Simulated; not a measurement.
# Ba_Ca-F_O (−1) in a 54-atom cell of CaO (Fm-3m)

Aim: the structure, spin and electronic states of Ba_Ca-F_O in CaO (Fm-3m) with charge −1. The model is a cell of 54 host atoms with 1 Ca and 1 O taken out and 1 Ba and 1 F put in.

Main program and level: unnamed code; plane-wave PAW DFT, r2SCAN; relaxation and single points of a defect supercell at fixed charge in a uniform background.

### 1. The structure

The cell holds 54 atoms: 26 Ca, 26 O, 1 F and 1 Ba. Cell: a = 10.173 Å, b = 10.173 Å, c = 10.173 Å, α = 60.0°, β = 60.0°, γ = 60.0°. It derives from CaO (space group Fm-3m). Nearest the centre at fractional (0.583, 0.583, 0.417): Ba51 at 1.20 Å, F28 at 1.20 Å, O44 at 2.68 Å, O32 at 2.68 Å, O34 at 2.68 Å, O46 at 2.68 Å, Ca35 at 2.68 Å, Ca47 at 2.68 Å. The cell carries charge −1.

Coordinates:

```xyz
54
Lattice="0.0000 7.1931 7.1931 7.1931 0.0000 7.1931 7.1931 7.1931 0.0000" Properties=species:S:1:pos:R:3 pbc="T T T"
Ca    0.0000    0.0000    0.0000
O     2.3977    2.3977    2.3977
Ca    2.3977    2.3977    0.0000
O     4.7954    4.7954    2.3977
Ca    4.7954    4.7954    0.0000
O     7.1931    7.1931    2.3977
Ca    2.3977    0.0000    2.3977
O     4.7954    2.3977    4.7954
Ca    4.7954    2.3977    2.3977
O     7.1931    4.7954    4.7954
Ca    7.1931    4.7954    2.3977
O     9.5908    7.1931    4.7954
Ca    4.7954    0.0000    4.7954
O     7.1931    2.3977    7.1931
Ca    7.1931    2.3977    4.7954
O     9.5908    4.7954    7.1931
Ca    9.5908    4.7954    4.7954
O    11.9885    7.1931    7.1931
Ca    0.0000    2.3977    2.3977
O     2.3977    4.7954    4.7954
Ca    2.3977    4.7954    2.3977
O     4.7954    7.1931    4.7954
Ca    4.7954    7.1931    2.3977
O     7.1931    9.5908    4.7954
Ca    2.3977    2.3977    4.7954
O     4.7954    4.7954    7.1931
Ca    4.7954    4.7954    4.7954
F     7.1931    7.1931    7.1931
Ca    7.1931    7.1931    4.7954
O     9.5908    9.5908    7.1931
Ca    4.7954    2.3977    7.1931
O     7.1931    4.7954    9.5908
Ca    7.1931    4.7954    7.1931
O     9.5908    7.1931    9.5908
Ca    9.5908    7.1931    7.1931
O    11.9885    9.5908    9.5908
Ca    0.0000    4.7954    4.7954
O     2.3977    7.1931    7.1931
Ca    2.3977    7.1931    4.7954
O     4.7954    9.5908    7.1931
Ca    4.7954    9.5908    4.7954
O     7.1931   11.9885    7.1931
Ca    2.3977    4.7954    7.1931
O     4.7954    7.1931    9.5908
Ca    4.7954    7.1931    7.1931
O     7.1931    9.5908    9.5908
Ca    7.1931    9.5908    7.1931
O     9.5908   11.9885    9.5908
Ca    4.7954    4.7954    9.5908
O     7.1931    7.1931   11.9885
Ba    7.1931    7.1931    9.5908
O     9.5908    9.5908   11.9885
Ca    9.5908    9.5908    9.5908
O    11.9885   11.9885   11.9885
```

Known beforehand: the electronic dielectric constant, 3.85, and the static one, 16.67, computed on the host (DFPT, PBEsol, on the r2SCAN cell), and a cell off the functional's own equilibrium shifts the ionic part.

The cell's shortest repeat is 10.2 Å.

### 2. Relaxation, r2SCAN

Each atom starts 0.05 Å or so off its site in a random direction: a symmetric start keeps its symmetry, and would miss off-centre moves and Jahn–Teller distortions. Forces are taken at one point at (¼, ¼, ¼). The cell holds 1 electron more than the neutral one, with a uniform background that keeps it neutral on the whole.

Contents of qm1.relax/input.yaml:

```yaml
crystal:
  lattice:
    - [0.0, 2.39769239, 2.39769239]
    - [2.39769239, 0.0, 2.39769239]
    - [2.39769239, 2.39769239, 0.0]
  atoms:
    - { symbol: Ca, position: [0.0, 0.0, 0.0] }
    - { symbol: O, position: [0.5, 0.5, 0.5] }
  supercell: [3, 3, 3]
  defects:
    - { substitution: { at: 50, symbol: Ba } }
    - { substitution: { at: 27, symbol: F } }
total_charge: -1
basis:
  ecutwfc: 500
  xc_grid: 2
hamiltonian:
  xc: r2scan
  pseudopotentials: { kind: paw, paw: { folder: soft_1 } }
kpoints:
  mp_grid: { grid: [1, 1, 1], shift: [0.25, 0.25, 0.25] }
scf:
  occupations: { method: fixed }
  max_iter: 80
output:
  forces: true
  charged_corrections:
    epsilon: 3.85
    static_epsilon: 16.67
    defect_position: [0.583333, 0.583333, 0.416667]
relax:
  f_tol: 0.02
  max_steps: 80
  random_displacement: { amplitude: 0.05, seed: 2159 }
checkpoint:
  write: "../qm1.relax.run"
  compress: false
  write_wavefunctions: true
  write_every: 100000
```

The run is started by

```sh
dft run input.yaml --threads 4 --pin off --max-ram 15073MiB --backend cpu --events-out ev --progress --plain --runs-dir out
```

Numbers of over 12 decimals in the logs are rounded to 6 here.

What it wrote:

```text
[... repeated set-up lines and file paths are left out, and long positions are rounded to six places ...]
Engine: dft, aarch64-unknown-linux-gnu
Pseudopotentials: kind: paw
Pseudopotential: Ca, paw, valence charge 10, recommended cutoff 500 eV (meta_gga), soft_1/Ca.paw
Pseudopotential: O, paw, valence charge 6, recommended cutoff 500 eV (meta_gga), soft_1/O.paw
Pseudopotential: F, paw, valence charge 7, recommended cutoff 500 eV (meta_gga), soft_1/F.paw
Pseudopotential: Ba, paw, valence charge 10, recommended cutoff 500 eV (meta_gga), soft_1/Ba.paw
Functional definition: r2SCAN
  parameter k0 = 0.174
  parameter k1 = 0.065
  parameter a1 = 4.9479
  exchange = r2scan_x(k0 = k0, k1 = k1, a1 = a1)
  correlation = r2scan_c
Crystal: 54 atoms, lattice volume = 744.345 Å³
Basis set: ecut = 500 eV, 18883 PW (Γ), exchange–correlation on 150×150×150 points (8 copies of the dense FFT grid, shifted against one another)
Bands: 271, of which v1, the nominal top of the filled ones, is band 217 counted from 1 (216 counted from 0)
Symmetry: 1 space group operations
k-points: 1
Non-local potential: Ca, projectors of the file, l = 0: 3, l = 1: 2, l = 2: 2
Non-local potential: O, projectors of the file, l = 0: 2, l = 1: 2, l = 2: 1
Non-local potential: F, projectors of the file, l = 0: 2, l = 1: 2, l = 2: 1
Non-local potential: Ba, projectors of the file, l = 0: 3, l = 1: 2, l = 2: 2, l = 3: 2
PAW form: soft (Blöchl's): semilocal exchange-correlation on the pseudo side does not see the compensation charge
PAW frozen core: Ca, regenerated for the run's functional (the file was generated under x = pbe(κ = 0.804, μ = 0.219515), c = pbe(β = 0.066725))
PAW frozen core: O, regenerated for the run's functional (the file was generated under x = pbe(κ = 0.804, μ = 0.219515), c = pbe(β = 0.066725))
PAW frozen core: F, regenerated for the run's functional (the file was generated under x = pbe(κ = 0.804, μ = 0.219515), c = pbe(β = 0.066725))
PAW frozen core: Ba, regenerated for the run's functional (the file was generated under x = pbe(κ = 0.804, μ = 0.219515), c = pbe(β = 0.066725))
PAW one-centre angular grid: Ca, 302 points (default); XC on 160 Gauss nodes
PAW one-centre angular grid: O, 302 points (default); XC on 160 Gauss nodes
PAW one-centre angular grid: F, 302 points (default); XC on 160 Gauss nodes
PAW one-centre angular grid: Ba, 302 points (default); XC on 160 Gauss nodes
Initial density: superposition of atomic densities (chi_scale 0.1, normalization cell, long waves kept (reshape's long-wave potential 0.15 eV rms))
Initial wavefunctions: pseudopotential atomic-orbital guess
Functional: x = r2scan, c = r2scan; τ floored in thin density (d = 2e-4 eV/Å³)
SCF iter   1: F=—  HF=-69021.841013 eV  |F-HF|=—  |Δ(HF+E_count)|=         —  Δρ=1.22e-1  dr2=1.14e2  dr2_τ=2.59e0  ethr=3.10e-3  ⟨swp⟩=8.0  Hψ=1145  notcnv=0  defer=54
preconditioner: auto → Resta (q_TF=auto, 2.494 Å⁻¹)  ε∞=3.1  [insulator: Δε(μ)=0.012 eV  Ē_g=18.119 eV  n_scr=180 (ndim 8)  ℏωp=26.5 eV  f_vac=0.000  ε∞_Penn≈3.1]
SCF iter   2: F=—  HF=-69007.763260 eV  |F-HF|=—  |Δ(HF+E_count)|=    1.41e1  Δρ=5.82e-2  dr2=1.82e1  dr2_τ=3.03e0  ethr=3.10e-3  ⟨swp⟩=5.0  Hψ=1192  notcnv=0  defer=51
SCF iter   3: F=—  HF=-69005.386258 eV  |F-HF|=—  |Δ(HF+E_count)|=    2.38e0  Δρ=2.25e-2  dr2=3.62e0  dr2_τ=1.94e-1  ethr=3.10e-3  ⟨swp⟩=3.0  Hψ=487  notcnv=0  defer=52
SCF iter   4: F=—  HF=-69006.441390 eV  |F-HF|=—  |Δ(HF+E_count)|=    1.06e0  Δρ=9.27e-3  dr2=5.77e-1  dr2_τ=4.43e-2  ethr=8.34e-4  ⟨swp⟩=3.0  Hψ=491  notcnv=0  defer=53
SCF iter   5: F=—  HF=-69006.383495 eV  |F-HF|=—  |Δ(HF+E_count)|=   5.79e-2  Δρ=5.30e-3  dr2=1.51e-1  dr2_τ=1.99e-2  ethr=1.33e-4  ⟨swp⟩=2.0  Hψ=488  notcnv=0  defer=52
SCF iter   6: F=—  HF=-69006.355796 eV  |F-HF|=—  |Δ(HF+E_count)|=   2.77e-2  Δρ=7.58e-4  dr2=5.19e-3  dr2_τ=3.27e-4  ethr=3.49e-5  ⟨swp⟩=3.0  Hψ=419  notcnv=0  defer=52
SCF iter   7: F=—  HF=-69006.358375 eV  |F-HF|=—  |Δ(HF+E_count)|=   2.58e-3  Δρ=2.63e-4  dr2=7.01e-4  dr2_τ=5.35e-5  ethr=1.20e-6  ⟨swp⟩=3.0  Hψ=491  notcnv=0  defer=52
SCF iter   8: F=—  HF=-69006.358364 eV  |F-HF|=—  |Δ(HF+E_count)|=   1.11e-5  Δρ=1.08e-4  dr2=1.24e-4  dr2_τ=8.99e-6  ethr=1.62e-7  ⟨swp⟩=3.0  Hψ=416  notcnv=0  defer=52
SCF iter   9: F=-69006.358356 eV  HF=-69006.358357 eV  |F-HF|=1.45e-6  |Δ(HF+E_count)|=   6.26e-6  Δρ=2.91e-5  dr2=6.73e-6  dr2_τ=7.19e-7  ethr=2.30e-9  ⟨swp⟩=5.0  Hψ=911  notcnv=0
SCF 1 converged in 9 iterations: F = -69006.358356 eV  dr2 = 6.73e-6
  greatest PAW one-centre occupation: 0.995 electrons in one spin orbital (limit 2), on the Ca atom at site 40 (counted from 0), in its partial waves of l = 0
relax step   1: F+E_penalty+E_count = -69006.35835598 eV  Δ(F+E_penalty+E_count) = +0.000e0 eV  max|allowed force component| = 2.820e0 eV/Å  Δτ_max = 0.0000 Å  (9 SCF iters, dr2 threshold 1.00e-5 eV, accepted)
[... the SCF cycles and remarks between the steps are left out from here to the last step ...]
relax step   2: F+E_penalty+E_count = -69008.36057121 eV  Δ(F+E_penalty+E_count) = -2.002e0 eV  max|allowed force component| = 4.045e-1 eV/Å  Δτ_max = 0.1949 Å  (6 SCF iters, dr2 threshold 1.00e-4 eV, accepted)
relax step   3: F+E_penalty+E_count = -69008.55040316 eV  Δ(F+E_penalty+E_count) = -1.898e-1 eV  max|allowed force component| = 1.357e-1 eV/Å  Δτ_max = 0.0643 Å  (6 SCF iters, dr2 threshold 1.02e-5 eV, accepted)
relax step   4: F+E_penalty+E_count = -69008.51690753 eV  Δ(F+E_penalty+E_count) = +3.350e-2 eV  max|allowed force component| = 3.135e-1 eV/Å  Δτ_max = 0.0534 Å  (7 SCF iters, dr2 threshold 1.15e-6 eV, rejected (line search))
SCF iter   1: F=—  HF=-69008.531393 eV  |F-HF|=—  |Δ(HF+E_count)|=         —  Δρ=2.90e-3  dr2=6.83e-2  dr2_τ=3.48e-1  ethr=1.47e-4  ⟨swp⟩=5.0  Hψ=575  notcnv=0  defer=52
SCF iter   2: F=—  HF=-69008.562013 eV  |F-HF|=—  |Δ(HF+E_count)|=   3.06e-2  Δρ=1.20e-3  dr2=9.88e-3  dr2_τ=9.88e-4  ethr=1.57e-5  ⟨swp⟩=2.0  Hψ=509  notcnv=0  defer=52
SCF iter   3: F=—  HF=-69008.559935 eV  |F-HF|=—  |Δ(HF+E_count)|=   2.08e-3  Δρ=4.45e-4  dr2=1.14e-3  dr2_τ=1.95e-4  ethr=2.28e-6  ⟨swp⟩=2.0  Hψ=419  notcnv=0  defer=52
SCF iter   4: F=—  HF=-69008.559854 eV  |F-HF|=—  |Δ(HF+E_count)|=   8.16e-5  Δρ=1.52e-4  dr2=1.09e-4  dr2_τ=1.83e-5  ethr=2.63e-7  ⟨swp⟩=2.0  Hψ=416  notcnv=0  defer=48
SCF iter   5: F=—  HF=-69008.559869 eV  |F-HF|=—  |Δ(HF+E_count)|=   1.54e-5  Δρ=3.45e-5  dr2=8.65e-6  dr2_τ=1.04e-6  ethr=2.52e-8  ⟨swp⟩=2.0  Hψ=443  notcnv=0  defer=45
SCF iter   6: F=—  HF=-69008.561343 eV  |F-HF|=—  |Δ(HF+E_count)|=   1.47e-3  Δρ=1.48e-5  dr2=1.15e-6  dr2_τ=1.14e-7  ethr=1.99e-9  ⟨swp⟩=2.0  Hψ=417  notcnv=0  defer=45
SCF iter   7: F=—  HF=-69008.561343 eV  |F-HF|=—  |Δ(HF+E_count)|=   2.74e-7  Δρ=7.42e-6  dr2=2.57e-7  dr2_τ=2.97e-8  ethr=2.65e-10  ⟨swp⟩=2.0  Hψ=417  notcnv=0  defer=45
SCF iter   8: F=-69008.561343 eV  HF=-69008.561343 eV  |F-HF|=2.62e-10  |Δ(HF+E_count)|=   1.44e-8  Δρ=1.85e-6  dr2=1.50e-8  dr2_τ=2.30e-9  ethr=2.30e-11  ⟨swp⟩=4.0  Hψ=790  notcnv=0
SCF 5 converged in 8 iterations: F = -69008.561343 eV  dr2 = 1.50e-8
relax step   5: F+E_penalty+E_count = -69008.56134333 eV  Δ(F+E_penalty+E_count) = -1.094e-2 eV  max|allowed force component| = 1.368e-2 eV/Å  Δτ_max = 0.0153 Å  (8 SCF iters, accepted)
NSCF: frozen V_eff on 1 k-points
the band table was solved once a step of the walk had ended and its energy, with any forces and stress, was formed, with the checks that follow a solve (1232 applications of the Hamiltonian). They found nothing against the state; [...]
iter 1 solved again at ethr=3.46e-12 eV; its pass at ethr=3.10e-3 eV (dr2=1.50e-8 eV) is discarded
SCF iter   1: F=—  HF=-69008.561343 eV  |F-HF|=—  |Δ(HF+E_count)|=         —  Δρ=1.85e-6  dr2=1.50e-8  dr2_τ=2.30e-9  ethr=3.46e-12  ⟨swp⟩=3.0  Hψ=973  notcnv=0
SCF iter   2: F=-69008.561343 eV  HF=-69008.561343 eV  |F-HF|=1.86e-9  |Δ(HF+E_count)|=   2.21e-9  Δρ=8.78e-7  dr2=3.66e-9  dr2_τ=4.99e-10  ethr=3.46e-12  ⟨swp⟩=3.0  Hψ=573  notcnv=0
SCF 6 converged in 2 iterations: F = -69008.561343 eV  dr2 = 3.66e-9
NSCF: frozen V_eff on 1 k-points
the band table was solved once a step of the walk had ended and its energy, with any forces and stress, was formed, with the checks that follow a solve (883 applications of the Hamiltonian). They found nothing against the state; [...]
SCF converged after 2 iterations
Free energy (F): -69008.561343 eV
Harris-Foulkes:  -69008.561343 eV  (|F-HF|=1.86e-9)
Internal energy: -69008.561343 eV  (E = F + TS)
E sigma→0 (E₀):  -69008.561343 eV
Fermi energy:    12.112779 eV
--- Per-component energies (eV) ---
  E_band       = -2856.070268
  E_kinetic    = 11496.883954
  E_local      = -23808.700644  (includes V_loc(G=0)·N_el)
  E_nonlocal   = 3858.182654
  E_hartree    = 7955.838342
  E_xc         = -5480.124046
  E_vxc        = -7683.661486  (∫ρ·V_xc dr)
  E_paw        = -32367.131368  (= ΣΔE_a)
  E_vpaw       = -3100.992384  (= ΣTr[D̂ρ^β])
  E_aug_tail   = 0.007249  (compensation charges beyond the density's cutoff)
  E_vtau       = 470.533637  (kinetic-family band-sum trace: ∫τ·v_τ [+ j·A + Jᵃ·Aᵃ] dr)
  E_ewald      = -30656.988738
  E_core_change = -6.528746  (= ΣΔE_core)
  E_smearing   = -0.000000  (= −TS)
  E_closure    = -0.000000  (closes the sum)
  E_deformation_potential = -19.668102  (in the stress; not in F)
  Σ components = -69008.561343   (vs F -69008.561343, Δ=0.00e0)
--- Forces (eV/Å), atoms counted from 1 ---
  atom   1  Ca     0.00224106    -0.00063150    -0.00410078
  atom   2  O     -0.00070635    -0.00054872     0.00306911
  [... 25 atoms left out ...]
  atom  28  F      0.00374272     0.00912448    -0.00397203
  [... 3 atoms left out ...]
  atom  32  O      0.00327597    -0.00118475     0.00517931
  atom  33  Ca     0.00217395    -0.00387915     0.00320851
  atom  34  O     -0.00606645    -0.00850608    -0.00157941
  atom  35  Ca     0.00440324    -0.00328696    -0.00053508
  [... 8 atoms left out ...]
  atom  44  O      0.00333154     0.00901486     0.00638306
  atom  45  Ca     0.00043238    -0.00375230     0.00317035
  atom  46  O     -0.00294885     0.00095204     0.00126400
  atom  47  Ca    -0.00373176    -0.00221800    -0.00233684
  [... 3 atoms left out ...]
  atom  51  Ba     0.00066930    -0.00842767     0.01454863
  [... 3 atoms left out ...]
  max |Σ_I F_I| component: 4.70e-2 eV/Å
--- Charged-cell corrections in eV (Makov–Payne, q = -1.000 e, ε = 16.670) ---
  F (periodic)     = -69008.561343  (uncorrected; the corrections below are reported, never added to it)
  E_corr1          = +0.137647  (monopole, q²α_M/2εL)
  F Makov-Payne    = -69008.423696  (F + E_corr1; no measured alignment; for a localised charge, not one spread in a band: unchecked)
  no potential alignment in this run, which stands beside a crystal: run the host's input off dft write-host-input, and read the two finished runs by dft place-levels (neither reads a slab, a wire or a sheet, whose cell leaves a vacuum)
--- Band table (eV) ---
  k-point 0: bands = ["-31.4167", "-31.3989", "-31.3906", "-31.3738", [... 263 left out ...] "16.1198", "16.1249", "16.1418", "16.1580"]
--- Relaxed structure (5 steps of the walk, 4 accepted, 0 SCFs on fresh bases) ---
  F+E_penalty+E_count = -69008.56134333 eV   max|allowed force component| = 1.368e-2 eV/Å
  atoms:
    - { symbol: Ca, position: [0.001193, 0.001445, -0.001236] }
    - { symbol: O, position: [0.166455, 0.166706, 0.167726] }
    [... 25 atoms left out ...]
    - { symbol: F, position: [0.483336, 0.483902, 0.519007] }
    [... 3 atoms left out ...]
    - { symbol: O, position: [0.486938, 0.847222, 0.155980] }
    - { symbol: Ca, position: [0.328736, 0.672608, 0.325311] }
    - { symbol: O, position: [0.485526, 0.845520, 0.512362] }
    - { symbol: Ca, position: [0.325491, 0.673401, 0.675396] }
    [... 8 atoms left out ...]
    - { symbol: O, position: [0.847001, 0.487177, 0.155794] }
    - { symbol: Ca, position: [0.672418, 0.328882, 0.325329] }
    - { symbol: O, position: [0.845272, 0.485692, 0.512317] }
    - { symbol: Ca, position: [0.673221, 0.325676, 0.675499] }
    [... 3 atoms left out ...]
    - { symbol: Ba, position: [0.667002, 0.667031, 0.333573] }
    [... 3 atoms left out ...]
```

It took 90 s on 4 threads of Arm Neoverse V2, shared host; peak memory 2 GiB; 5.8 min of CPU time.

Step by step:

| step | energy less that of the first step (eV) | largest force component (eV/Å) |
| --- | --- | --- |
| 1 | 0.0000 | 2.8196 |
| 2 | -2.0022 | 0.4045 |
| 3 | -2.1920 | 0.1357 |
| 4 | -2.1586 | 0.3135 |
| 5 | -2.2030 | 0.0137 |

Relaxation step 4 was tried and not accepted.

The atoms that moved most (Å, from the sites as typed, ahead of the random displacement, the mean shift of all atoms taken out):

| atom | dx | dy | dz | length |
| --- | --- | --- | --- | --- |
| F28 | 0.018 | 0.016 | -0.238 | 0.239 |
| O34 | 0.174 | -0.016 | -0.019 | 0.175 |
| O46 | -0.017 | 0.173 | -0.020 | 0.175 |
| O44 | -0.173 | 0.019 | 0.003 | 0.175 |
| O32 | 0.020 | -0.172 | 0.003 | 0.173 |
| O50 | -0.011 | -0.012 | 0.147 | 0.148 |
| Ca29 | 0.004 | 0.004 | -0.112 | 0.112 |
| Ca47 | 0.005 | 0.109 | -0.011 | 0.110 |

The largest force component ends at 0.0137 eV/Å, within the tolerance of 0.02 eV/Å. The energy fell by 2.20 eV, counted from the randomly displaced start.

The atoms nearest to the centre after the run:

| atom | distance (Å) |
| --- | --- |
| Ba51 | 1.204 |
| F28 | 1.435 |
| Ca45 | 2.757 |
| Ca33 | 2.758 |
| Ca47 | 2.784 |
| Ca35 | 2.784 |
| O46 | 2.831 |
| O34 | 2.833 |
| O44 | 2.837 |
| O32 | 2.837 |

(Part 1 of 2 ends here.)

[Logs are printed without paths, hosts, clocks, repeated set-up lines and the standing remarks that a program may print on its own settings, such as how far it seeks lower states.]

[Hosts, paths, dates, database ids (printed as entryN), source tags and the programs' standing remarks are cut or masked in the printed files.]

[A defect's name tells the site on which it was built; relaxed atoms can leave that site.]

[For some hosts the program warned that the k-mesh of the response run may be too coarse for force constants and the static dielectric constant; such warnings are not shown here.]
